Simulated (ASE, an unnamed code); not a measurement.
**What do other settings change for ThTi2O6 (C2/m) (108 atoms)?**

The cell holds 108 atoms: 12 Th, 24 Ti and 72 O. Its edges and angles: a = 9.822 Å, b = 11.472 Å, c = 14.072 Å, α = 90.0°, β = 118.8°, γ = 90.0°. It derives from ThTi2O6 (C2/m), repeated 1×3×2. ThTi2O6, space group C2/m, structure from the Crystallography Open Database, 1 x 3 x 2 conventional cells; every coordinate displaced by a Gaussian of 0.01 Å.

Geometry: as in the input.

Reference run: Kohn-Sham DFT, PBE, norm-conserving pseudopotentials, plane waves (unnamed code), cutoff 1142.88 eV, Γ point, fixed occupations.

- r.m.s. force component: 0.7668 eV/Å
- pressure: 4.086 GPa
- gap (highest filled to lowest empty level): 3.26 eV
- SCF cycles: 14
- time: 2.1 min on 4 threads of AMD EPYC 9R14 (Zen 4), shared host

Q: Estimate how much each variant changes the results, and its time and memory.
- cutoff 685 eV
- cutoff 913 eV
- dispersion D3(BJ)
- cutoff 1427 eV

Each row is set against the plane-wave reference (Kohn-Sham DFT, PBE, norm-conserving pseudopotentials, plane waves; r.m.s. force component 0.767 eV/Å). Energies are set beside the reference only for runs with its functional, potentials and electron count. The program adds a Pulay correction for the finite basis to its stress, so pressure follows the cutoff otherwise than in a code without one. Times are for 4 threads of AMD EPYC 9R14 (Zen 4), shared host. The reference's time includes the DOS and grids, which some other runs skip.

| run | Δ force, r.m.s. (meV/Å) | share of r.m.s. force (%) | Δ energy (meV/atom) | Δ pressure (GPa) | Δ gap (eV) | cycles | time | host memory (GiB) |
| --- | --- | --- | --- | --- | --- | --- | --- | --- |
| reference | - | - | - | - | - | 14 | 2.1 min | 7.9 |
| cutoff 685 eV | 84.3 | 11.0 | 511 | 0.165 | 0.0802 | 14 | 33 s | 4.0 |
| cutoff 913 eV | 5.97 | 0.778 | 22.0 | -0.0459 | 0.0037 | 14 | 50 s | 5.7 |
| dispersion D3(BJ) | 5.78 | 0.753 | - | -3.00 | 0 | 14 | 73 s | 7.7 |
| cutoff 1427 eV | 0.033 | 0.0043 | -0.256 | -1.0e-4 | 0 | 14 | 98 s | 10 |

The change to dispersion D3(BJ) moves the forces by 5.8 meV/Å r.m.s. (0.75 %). Among numerical settings the force difference runs from 0.033 meV/Å (cutoff 1427 eV) to 84 meV/Å (cutoff 685 eV). 

[Hosts, paths, dates, database ids (printed as entryN), source tags and the programs' standing remarks are cut or masked in the printed files.]
